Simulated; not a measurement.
# Ca3Co2O6: parallel and opposed starts

Does Ca3Co2O6 prefer parallel or opposed moments?

Calculated with an electronic-structure code; PBEsol with U = 3.5 eV on Co d; plane-wave spin-polarised DFT, collinear, default PAW files, self-consistent single point.

## 1. Set-up

It takes space group R-3c (No. 167, trigonal). Conventional cell: a = 9.043 Å, b = 9.043 Å, c = 10.409 Å, α = 90.00°, β = 90.00°, γ = 120.00°. Ca has 8 O at 2.34 to 2.53 Å nearest. Nearest to Co lie 6 O at 1.91 Å. Nearest to Co lie 6 O at 2.05 Å. Nearest to O lie 2 Co at 1.91 to 2.05 Å and 4 Ca at 2.34 to 2.53 Å. Farther neighbours and most contacts between anions are not listed.

## 2. Start 1: ferro ++++

The first start has every moment pointing the same way.

Input file input.yaml:

```yaml
crystal:
  lattice:
    - [4.5212982328, 2.6103727518, 3.4696442475]
    - [-4.5212982328, 2.6103727518, 3.4696442475]
    - [0.0, -5.2207455036, 3.4696442475]
  atoms:
    - { symbol: Ca, position: [0.61876144, 0.25, 0.88123856] }
    - { symbol: Ca, position: [0.25, 0.88123856, 0.61876144] }
    - { symbol: Ca, position: [0.88123856, 0.61876144, 0.25] }
    - { symbol: Ca, position: [0.38123856, 0.75, 0.11876144] }
    - { symbol: Ca, position: [0.11876144, 0.38123856, 0.75] }
    - { symbol: Ca, position: [0.75, 0.11876144, 0.38123856] }
    - { symbol: Co, position: [0.0, 0.0, 0.0], spin: 3.0 }
    - { symbol: Co, position: [0.5, 0.5, 0.5], spin: 3.0 }
    - { symbol: Co, position: [0.25, 0.25, 0.25], spin: 3.0 }
    - { symbol: Co, position: [0.75, 0.75, 0.75], spin: 3.0 }
    - { symbol: O, position: [0.78899049, 0.46200901, 0.59328785] }
    - { symbol: O, position: [0.59328785, 0.78899049, 0.46200901] }
    - { symbol: O, position: [0.46200901, 0.59328785, 0.78899049] }
    - { symbol: O, position: [0.03799099, 0.71100951, 0.90671215] }
    - { symbol: O, position: [0.90671215, 0.03799099, 0.71100951] }
    - { symbol: O, position: [0.71100951, 0.90671215, 0.03799099] }
    - { symbol: O, position: [0.21100951, 0.53799099, 0.40671215] }
    - { symbol: O, position: [0.40671215, 0.21100951, 0.53799099] }
    - { symbol: O, position: [0.53799099, 0.40671215, 0.21100951] }
    - { symbol: O, position: [0.96200901, 0.28899049, 0.09328785] }
    - { symbol: O, position: [0.28899049, 0.09328785, 0.96200901] }
    - { symbol: O, position: [0.09328785, 0.96200901, 0.28899049] }
magnetization:
  spin_polarized: true
kpoints:
  mp_grid: { grid: [6, 6, 6] }
hamiltonian:
  xc: pbesol
  hubbard: { sites: [{ species: Co, l: d, u_eff: 3.5 }] }
scf:
  occupations: { method: fermi_dirac, width: 0.05 }
checkpoint:
  write: ground.run
  compress: false
  write_wavefunctions: false
  write_every: 100000
```

Started as:

```
> dft run input.yaml --threads 32 --pin off --max-ram 92160MiB --backend cuda --events-out ev --progress --plain --runs-dir out --max-vram 78GiB
```

Numbers of over 12 decimals in the logs are rounded to 6 here.

The program printed:

```text
Ca: projections on atomic orbitals take those of the free atom [Ne] 3s2 3p6 4s2, of charge +0.00 (hamiltonian.pseudopotentials.projection_atoms); the dataset's partial waves leave at most 2.9e-7 of an orbital's norm unspanned inside its sphere
Co: projections on atomic orbitals take those of the free atom [Ne] 3s2 3p6 3d7 4s2, of charge +0.00 (hamiltonian.pseudopotentials.projection_atoms); the dataset's partial waves leave at most 1.4e-6 of an orbital's norm unspanned inside its sphere
O: projections on atomic orbitals take those of the free atom [He] 2s2 2p4, of charge +0.00 (hamiltonian.pseudopotentials.projection_atoms); the dataset's partial waves leave at most 1.9e-8 of an orbital's norm unspanned inside its sphere
Engine: dft, aarch64-unknown-linux-gnu
Pseudopotentials: kind: paw
Pseudopotential: Ca, paw, valence charge 10, recommended cutoff 420 eV (normal), Ca.paw
Pseudopotential: Co, paw, valence charge 17, recommended cutoff 420 eV (normal), Co.paw
Pseudopotential: O, paw, valence charge 6, recommended cutoff 420 eV (normal), O.paw
Functional definition: PBEsol
  exchange = pbesol_x
  correlation = pbesol_c
device memory: the entry about to start is reckoned to put 15.5 GiB on a device that reports 142.9 GiB free (of which the cap on the GPU budget leaves the run 78.0 GiB)
GPU FFT provider: cuFFT
GPU libraries: cuBLAS 13.8.1, cuFFT 12.4.0, cuSOLVER 12.3.2
GPU matrix products: emulated (plane waves: as basis.precision tells), large ones in fixed point in workspaces of 1.00 GiB
Crystal: 22 atoms, lattice volume = 245.698 Å³
Basis set: ecut = 420 eV, 4805 PW (Γ)
Bands: 128, of which v1, the nominal top of the filled ones, is band 100 counted from 1 (99 counted from 0)
Symmetry: 12 space group operations
Space group: R-3c (ITA 167), of the structure as read, at distance tolerance 6.3e-5 Å
Magnetic group: BNS 167.103 (UNI 1333), of the structure as read, at distance tolerance 6.3e-5 Å
k-points: 32 of 216
Non-local potential: Ca, projectors of the file, l = 0: 3, l = 1: 2, l = 2: 2
Non-local potential: Co, projectors of the file, l = 0: 3, l = 1: 2, l = 2: 3, l = 3: 1
Non-local potential: O, projectors of the file, l = 0: 2, l = 1: 2, l = 2: 1
PAW form: soft (Blöchl's): semilocal exchange-correlation on the pseudo side does not see the compensation charge
PAW frozen core: Ca, regenerated for the run's functional, and the local potential with it (the file was generated under x = pbe(κ = 0.804, μ = 0.219515), c = pbe(β = 0.066725))
PAW frozen core: Co, regenerated for the run's functional, and the local potential with it (the file was generated under x = pbe(κ = 0.804, μ = 0.219515), c = pbe(β = 0.066725))
PAW frozen core: O, regenerated for the run's functional, and the local potential with it (the file was generated under x = pbe(κ = 0.804, μ = 0.219515), c = pbe(β = 0.066725))
PAW one-centre angular grid: Ca, 110 points (default); XC on 64 Gauss nodes
PAW one-centre angular grid: Co, 590 points (default); XC on 64 Gauss nodes
PAW one-centre angular grid: O, 110 points (default); XC on 64 Gauss nodes
Initial density: superposition of atomic densities (chi_scale 0.1, normalization cell, long waves kept (reshape's long-wave potential 0.02 eV rms))
Starting moments: Σ|m| = 12 μB on 4 of 22 sites
Initial wavefunctions: pseudopotential atomic-orbital guess
GPU buffer pool allocated for 91125 grid points (all kernels)
GPU transforms: local potential and band sums: pruned to the plane-wave sphere, on 45×45×45
Functional: x = pbesol(κ = 0.804, μ = 0.123457), c = pbesol(β = 0.046)
SCF iter   1: F=—  HF=-37875.677735 eV  |F-HF|=—  |Δ(HF+E_count)|=         —  Δρ=1.05e-1 (↑5.87e-2 ↓1.05e-1)  dr2=4.46e1  dr2_m=4.05e0  M=9.723 μB ∫|m|=10.112 μB  β_m=0.30  ethr=3.10e-3  ⟨swp⟩=7.2  Hψ=36397  notcnv=0  defer=320
preconditioner: auto → Kerker (q_TF=auto, 2.636 Å⁻¹)  [metal: Δε(μ)=0.001 eV  Ē_g=13.409 eV  σ=0.050 eV  W_gap=0.00  n_scr=80 (ndim 8)  ℏωp=29.6 eV  f_vac=0.000  D(μ)=17.01/eV (n_scr^D=176)]
spin=Collinear: Kerker preconditioning applied to the charge; magnetization (m = ρ↑ − ρ↓) channel mixes plain (no charge-response kernel on spin).
SCF iter   2: F=—  HF=-37872.271382 eV  |F-HF|=—  |Δ(HF+E_count)|=    3.41e0  Δρ=1.25e-1 (↑2.40e-2 ↓1.25e-1)  dr2=4.18e1  dr2_m=9.17e0  M=13.888 μB ∫|m|=13.916 μB  β_m=0.30  ethr=3.10e-3  ⟨swp⟩=3.0  Hψ=16695  notcnv=0  defer=1152
SCF iter   3: F=—  HF=-37872.049979 eV  |F-HF|=—  |Δ(HF+E_count)|=   2.21e-1  Δρ=1.03e-1 (↑6.86e-2 ↓1.03e-1)  dr2=4.61e1  dr2_m=4.27e0  M=8.640 μB ∫|m|=9.715 μB  β_m=0.30  ethr=3.10e-3  ⟨swp⟩=2.1  Hψ=16529  notcnv=0  defer=1152
SCF iter   4: F=—  HF=-37871.297953 eV  |F-HF|=—  |Δ(HF+E_count)|=   7.52e-1  Δρ=6.43e-2 (↑1.98e-2 ↓6.43e-2)  dr2=9.22e0  dr2_m=3.13e0  M=11.649 μB ∫|m|=11.807 μB  β_m=0.30  ethr=3.10e-3  ⟨swp⟩=2.2  Hψ=12048  notcnv=0  defer=1152
SCF iter   5: F=—  HF=-37870.934254 eV  |F-HF|=—  |Δ(HF+E_count)|=   3.64e-1  Δρ=3.93e-2 (↑1.40e-2 ↓3.93e-2)  dr2=3.25e0  dr2_m=1.29e0  M=11.327 μB ∫|m|=11.540 μB  β_m=0.30  ethr=3.10e-3  ⟨swp⟩=3.6  Hψ=17701  notcnv=0  defer=1152
SCF iter   6: F=—  HF=-37871.148567 eV  |F-HF|=—  |Δ(HF+E_count)|=   2.14e-1  Δρ=2.91e-2 (↑2.91e-2 ↓2.70e-2)  dr2=2.02e0  dr2_m=1.14e0  M=9.236 μB ∫|m|=10.021 μB  β_m=0.30  ethr=1.63e-3  ⟨swp⟩=2.5  Hψ=7479  notcnv=0  defer=1152
SCF iter   7: F=—  HF=-37871.430128 eV  |F-HF|=—  |Δ(HF+E_count)|=   2.82e-1  Δρ=1.59e-2 (↑1.04e-2 ↓1.59e-2)  dr2=1.90e-1  dr2_m=3.49e-1  M=10.243 μB ∫|m|=10.658 μB  β_m=0.30  ethr=1.01e-3  ⟨swp⟩=2.0  Hψ=11472  notcnv=0  defer=1152
SCF iter   8: F=—  HF=-37871.597702 eV  |F-HF|=—  |Δ(HF+E_count)|=   1.68e-1  Δρ=1.12e-2 (↑8.77e-3 ↓1.12e-2)  dr2=2.53e-2  dr2_m=2.19e-1  M=10.013 μB ∫|m|=10.466 μB  β_m=0.30  ethr=9.48e-5  ⟨swp⟩=2.0  Hψ=7809  notcnv=0  defer=1152
SCF iter   9: F=—  HF=-37871.713585 eV  |F-HF|=—  |Δ(HF+E_count)|=   1.16e-1  Δρ=1.21e-2 (↑1.21e-2 ↓1.17e-2)  dr2=2.22e-1  dr2_m=2.67e-1  M=9.544 μB ∫|m|=10.112 μB  β_m=0.30  ethr=1.26e-5  ⟨swp⟩=2.0  Hψ=14594  notcnv=0  defer=1152
Mixer restart at iter 9: flushing history
spin-set hold released at iteration 9 (site moments contracting): the magnetisation degrees of freedom join the quasi-Newton model from the next iteration; the mixer history was flushed
[...]
SCF 1 converged in 66 iterations: F = -37873.767188 eV  dr2 = 5.08e-8
  greatest PAW one-centre occupation: 1.003 electrons in one spin orbital (limit 2), on the Co atom at site 8 (counted from 0), in its partial waves of l = 1
concurrent solve slots: 28 of 32 are kept, ahead of what memory takes: no pass of the eigensolver takes more rounds on 28
[...]
preconditioner: auto → Kerker (q_TF=auto, 2.636 Å⁻¹)  [metal: Δε(μ)=0.003 eV  Ē_g=13.413 eV  σ=0.050 eV  W_gap=0.01  n_scr=80 (ndim 8)  ℏωp=29.6 eV  f_vac=0.000  D(μ)=24.12/eV (n_scr^D=310)]
spin=Collinear: Kerker preconditioning applied to the charge; magnetization (m = ρ↑ − ρ↓) channel mixes plain (no charge-response kernel on spin).
[...]
spin-set hold released at iteration 15 (site moments' squared step at or under half its running peak, from the soft ceiling on): the magnetisation degrees of freedom join the quasi-Newton model from the next iteration; the mixer history was flushed
[...]
an SCF from ferrimagnetic starting moments (0.00, 0.00, 0.00, 0.00, 0.00, 0.00, 3.00, 3.00, -3.00, 3.00, 0.00, 0.00, 0.00, 0.00, 0.00, 0.00, 0.00, 0.00, 0.00, 0.00, 0.00, 0.00 Bohr magnetons, atom by atom) was given up at its iteration 44, 29.57 meV above the state that the run had reached, since by an estimate from its pace it could not come under that state, or it stood over it at the last iteration that such an SCF is given: that state stands; the SCF set out from the atoms and, under a Hubbard term, can stand on another filling of the shells than the run's state, so that by this SCF it is not known whether that order lies lower. [rest of the remark cut]
device memory: the entry about to start is reckoned to put 24.2 GiB on a device that reports 160.9 GiB free (of which the cap on the GPU budget leaves the run 78.0 GiB)
GPU FFT provider: cuFFT
GPU libraries: cuBLAS 13.8.1, cuFFT 12.4.0, cuSOLVER 12.3.2
GPU matrix products: emulated (plane waves: as basis.precision tells), large ones in fixed point in workspaces of 1.00 GiB
GPU buffer pool allocated for 91125 grid points (all kernels)
GPU transforms: local potential and band sums: pruned to the plane-wave sphere, on 45×45×45
[...]
preconditioner: auto → Kerker (q_TF=auto, 2.636 Å⁻¹)  [metal: Δε(μ)=0.004 eV  Ē_g=13.416 eV  σ=0.050 eV  W_gap=0.02  n_scr=80 (ndim 8)  ℏωp=29.6 eV  f_vac=0.000  D(μ)=17.18/eV (n_scr^D=188)]
spin=Collinear: Kerker preconditioning applied to the charge; magnetization (m = ρ↑ − ρ↓) channel mixes plain (no charge-response kernel on spin).
[...]
SCF iter  52: F=—  HF=-37873.974176 eV  |F-HF|=—  |Δ(HF+E_count)|=   6.97e-1  Δρ=1.70e-2 (↑1.09e-2 ↓1.70e-2)  dr2=1.92e-1  dr2_m=3.61e-1  M=8.000 μB ∫|m|=8.121 μB  β_m=0.89  ethr=3.24e-7  ⟨swp⟩=4.1  Hψ=92713  notcnv=0  defer=4480
SCF iter  53: F=—  HF=-37873.887821 eV  |F-HF|=—  |Δ(HF+E_count)|=   8.64e-2  Δρ=6.03e-3 (↑5.36e-3 ↓6.03e-3)  dr2=2.59e-1  dr2_m=6.73e-3  M=8.000 μB ∫|m|=8.142 μB  β_m=0.77  ethr=3.24e-7  ⟨swp⟩=3.8  Hψ=84896  notcnv=0  defer=4480
SCF iter  54: F=—  HF=-37873.824680 eV  |F-HF|=—  |Δ(HF+E_count)|=   6.31e-2  Δρ=2.09e-3 (↑2.08e-3 ↓2.09e-3)  dr2=4.79e-2  dr2_m=3.26e-3  M=8.000 μB ∫|m|=8.136 μB  β_m=0.89  ethr=3.24e-7  ⟨swp⟩=4.0  Hψ=80095  notcnv=0  defer=4480
SCF iter  55: F=—  HF=-37873.805859 eV  |F-HF|=—  |Δ(HF+E_count)|=   1.88e-2  Δρ=1.74e-3 (↑1.12e-3 ↓1.74e-3)  dr2=3.88e-3  dr2_m=2.88e-3  M=8.000 μB ∫|m|=8.129 μB  β_m=0.94  ethr=3.24e-7  ⟨swp⟩=3.0  Hψ=73183  notcnv=0  defer=4480
SCF iter  56: F=—  HF=-37873.802961 eV  |F-HF|=—  |Δ(HF+E_count)|=         —  Δρ=1.52e-3 (↑7.23e-4 ↓1.52e-3)  dr2=6.00e-3  dr2_m=6.92e-4  M=8.000 μB ∫|m|=8.131 μB  β_m=0.94  ethr=3.24e-7  ⟨swp⟩=2.5  Hψ=58149  notcnv=0  defer=4480
Mixer restart at iter 56: flushing history
SCF iter  57: F=—  HF=-37873.807867 eV  |F-HF|=—  |Δ(HF+E_count)|=   4.91e-3  Δρ=9.47e-4 (↑8.96e-4 ↓9.47e-4)  dr2=2.85e-3  dr2_m=3.02e-4  M=8.000 μB ∫|m|=8.132 μB  β_m=0.81  ethr=3.24e-7  ⟨swp⟩=3.0  Hψ=62015  notcnv=0  defer=4480
SCF iter  58: F=—  HF=-37873.806067 eV  |F-HF|=—  |Δ(HF+E_count)|=   1.80e-3  Δρ=6.05e-4 (↑2.77e-4 ↓6.05e-4)  dr2=1.44e-3  dr2_m=2.14e-4  M=8.000 μB ∫|m|=8.132 μB  β_m=0.91  ethr=3.24e-7  ⟨swp⟩=2.4  Hψ=52719  notcnv=0  defer=4480
SCF iter  59: F=—  HF=-37873.806365 eV  |F-HF|=—  |Δ(HF+E_count)|=   2.98e-4  Δρ=1.48e-4 (↑1.04e-4 ↓1.48e-4)  dr2=1.05e-4  dr2_m=1.26e-5  M=8.000 μB ∫|m|=8.134 μB  β_m=0.95  ethr=3.24e-7  ⟨swp⟩=2.0  Hψ=51152  notcnv=0  defer=4480
SCF iter  60: F=—  HF=-37873.806371 eV  |F-HF|=—  |Δ(HF+E_count)|=   6.11e-6  Δρ=1.58e-4 (↑3.84e-5 ↓1.58e-4)  dr2=2.72e-5  dr2_m=1.25e-5  M=8.000 μB ∫|m|=8.134 μB  β_m=0.98  ethr=5.27e-8  ⟨swp⟩=2.0  Hψ=52823  notcnv=0  defer=4480
an SCF from ferromagnetic starting moments (0.00, 0.00, 0.00, 0.00, 0.00, 0.00, 3.00, 3.00, 3.00, 3.00, 0.00, 0.00, 0.00, 0.00, 0.00, 0.00, 0.00, 0.00, 0.00, 0.00, 0.00, 0.00 Bohr magnetons, atom by atom) was given up at its iteration 60, 3.58 meV above the state that the run had reached, since by an estimate from its pace it could not come under that state, or it stood over it at the last iteration that such an SCF is given: that state stands; the SCF set out from the atoms and, under a Hubbard term, can stand on another filling of the shells than the run's state, so that by this SCF it is not known whether that order lies lower. [rest of the remark cut]
the band table was solved once the SCF had ended and its energy, with any forces and stress, was formed, with the checks that follow a solve (44371 applications of the Hamiltonian). They found nothing against the state; the energy, forces and stress were not computed again (output.eigenvalues in the input reference)
SCF converged after 2 iterations
Stability not told: the SCF's own minimisation came to no verdict on its close; the lowest value that the minimisation read is 3.3e-3 (residual 3.0e-3): no lower mode is shown, and none is ruled out
Magnetization: 8.0000 μB (104.0000 up, 96.0000 down)
Absolute magnetization: 8.1580 μB (∫|ρ↑−ρ↓|, with the PAW one-centre terms)
Spin contamination: 0.0165 ħ² per cell (⟨S²⟩ above its minimum at these occupations)
Per-site moments (μB) at R_I (Å): [(0.00475012, 0.963454), (0.00490248, 0.963454), (0.00498045, 0.963454), (0.00498045, 0.963454), (0.00475012, 0.963454), (0.00490248, 0.963454), (0.054934, 0.787092), (0.054934, 0.787092), (2.861143, 0.844915), (2.861143, 0.844915), (0.125939, 0.787092), (0.145874, 0.787092), (0.131794, 0.787092), (0.136793, 0.787092), (0.123834, 0.787092), (0.143042, 0.787092), (0.143042, 0.787092), (0.123834, 0.787092), (0.136793, 0.787092), (0.131794, 0.787092), (0.125939, 0.787092), (0.145874, 0.787092)]
Free energy (F): -37873.809955 eV
Harris-Foulkes:  -37873.809955 eV  (|F-HF|=3.42e-9)
Internal energy: -37873.809943 eV  (E = F + TS)
E sigma→0 (E₀):  -37873.809949 eV
Entropy (-TS):   -0.000012 eV (-0.001 meV/atom)
Fermi energy:    10.607850 eV
--- Per-component energies (eV) ---
  E_band       = -1981.717882
  E_kinetic    = 5562.998578
  E_local      = -23583.496532  (includes V_loc(G=0)·N_el)
  E_nonlocal   = 2788.510405
  E_hartree    = 9491.468859
  E_xc         = -2324.483768
  E_vxc        = -2968.024277  (∫ρ·V_xc dr)
  E_hubbard    = 6.345962  (on-site DFT+U / exact-exchange correction)
  E_vhub       = -37.899711  (the Hubbard potential's part of the band-sum identity)
  E_paw        = -12760.729824  (= ΣΔE_a)
  E_vpaw       = -2726.768848  (= ΣTr[D̂ρ^β])
  E_aug_tail   = 0.028792  (compensation charges beyond the density's cutoff)
  E_ewald      = -17056.342313
  E_core_change = 1.889898  (= ΣΔE_core)
  E_smearing   = -0.000012  (= −TS)
  E_closure    = -0.000000  (closes the sum)
  Σ components = -37873.809955   (vs F -37873.809955, Δ=0.00e0)
--- Band table (eV; the first three rows and the last of 136) ---
  k-point 0 ↑: bands = [... 96 lower, 9.1047, 9.2207, 9.2211, 9.3974, 9.3989, 9.5973, 9.9886, 9.9903, ... 24 higher]
  k-point 1 ↑: bands = [... 96 lower, 9.1833, 9.2768, 9.3365, 9.4453, 9.4588, 9.5987, 9.9635, 9.9841, ... 24 higher]
  k-point 2 ↑: bands = [... 96 lower, 9.2083, 9.3273, 9.3945, 9.4491, 9.6844, 9.7028, 9.9033, 9.9394, ... 24 higher]
  k-point 67 ↓: bands = [... 96 lower, 11.2376, 11.2376, 11.5873, 11.5873, 11.7395, 11.7395, 12.0830, 12.0830, ... 24 higher]
Occupation matrices written to <dir>
```

It took 5.7 min on 1 × NVIDIA GB200 with 32 threads of Arm Neoverse V2, shared host; peak memory 11 GiB; 1.8 h of CPU time.

Reading the cycles: dr2 is the Hartree energy of the density residual (eV), the measure of convergence; HF is the Harris–Foulkes estimate of the energy, which meets the free energy F at convergence.

Site moment by atom:

```csv
atom,site moment (μB)
Ca1,0.00
Ca2,0.00
Ca3,0.00
Ca4,0.00
Ca5,0.00
Ca6,0.00
Co7,0.05
Co8,0.05
Co9,2.86
Co10,2.86
O11,0.13
O12,0.15
O13,0.13
O14,0.14
O15,0.12
O16,0.14
O17,0.14
O18,0.12
O19,0.14
O20,0.13
O21,0.13
O22,0.15
```

The run ends ferromagnetic, with moments up to 2.86 μB; some typed moments fell under 0.15 μB.

[end of part 1 of 2]

[Logs and program files are shortened in this print: banners, set-up blocks, solver, clock and traceback lines can be left out without a mark of their own.]

[Logs are printed without paths, hosts, clocks, repeated set-up lines and the standing remarks that a program may print on its own settings, such as how far it seeks lower states.]

[Hosts, paths, dates, database ids (printed as entryN), source tags and the programs' standing remarks are cut or masked in the printed files.]

[Where a cell is said to come from a database of computed structures, the database is the Materials Project.]
